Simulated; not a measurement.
# GaAs (F-43m): energy less the reference against strain, fitted and tested on a withheld row

System: GaAs (F-43m), 1 Ga and 1 As in the cell. From the study “GaAs (F-43m): modes against uniaxial strain along [110]”.

Method: DFT LDA, scalar-relativistic, plane waves, PAW; PAW set soft_1. Settings shared by all rows: cutoff 420 eV. The PAW files were made for PBE; the program adapts parts of them to the functional of the run, but their partial waves stay those of PBE, an approximation that was not tested in this session. Only the zone centre was solved, so an instability at another wavevector cannot show here.

Stress is positive in compression; energies are extrapolated to zero smearing, and E0 is that at rest; the edges not held and the atoms are relaxed in each cell.

The table, with one value held back:

```
strain (%)  energy less the reference (meV/atom)
        -4                                 14.20
        -3                                  7.83
        -2                                  3.41
        -1                                  0.84
         0                                  0.00
         1                                     ?
         2                                  3.14
         3                                  6.93
         4                                 12.06
```

Choose a law, fit it, and give the withheld energy less the reference (strain = 1 %).

**Law.** Counted from rest, the energy starts with the square of the strain, and a cubic term holds the first anharmonic part. In symbols, E = c2 x² + c3 x³, x in %, with energy less the reference in meV/atom.

**Fit.** Least squares on 7 rows gives c2 = 0.8204 and c3 = -0.016713.

```
strain (%)  computed     fit  computed − fit
        -4     14.20  14.196           0.004
        -3      7.83   7.835          -0.005
        -2      3.41   3.415          -0.005
        -1      0.84   0.837           0.003
         2      3.14   3.148          -0.008
         3      6.93   6.932          -0.002
         4     12.06  12.057           0.003
```

The cubic term is negative, so stretching costs less than compression of the same size.

**Prediction.** At strain = 1 % the law predicts 0.804 meV/atom. The computed value is 0.80 meV/atom, within one unit of its last digit of the prediction. The row lies between fitted rows, so this is an interpolation. The miss is of the size of the rounding of the printed values.

Wall times in the study that this comes from, which may hold more runs than are used here (LDA, GaAs, 2 atoms, cutoff 420 eV), all on 4 threads of AMD EPYC 7R43 (Zen 3), shared host:

| run | k-mesh | runs | wall time |
| --- | --- | --- | --- |
| cell relaxation | 12×12×12 | 1 | 9.3 s |
| cell relaxation | 20×20×20 | 9 | 24 s to 2.2 min each |
| DFPT phonons | 20×20×20 | 9 | 3.8 to 5.1 min each |

[Logs are printed without paths, hosts, clocks, repeated set-up lines and the standing remarks that a program may print on its own settings, such as how far it seeks lower states.]

[Hosts, paths, dates, database ids (printed as entryN), source tags and the programs' standing remarks are cut or masked in the printed files.]
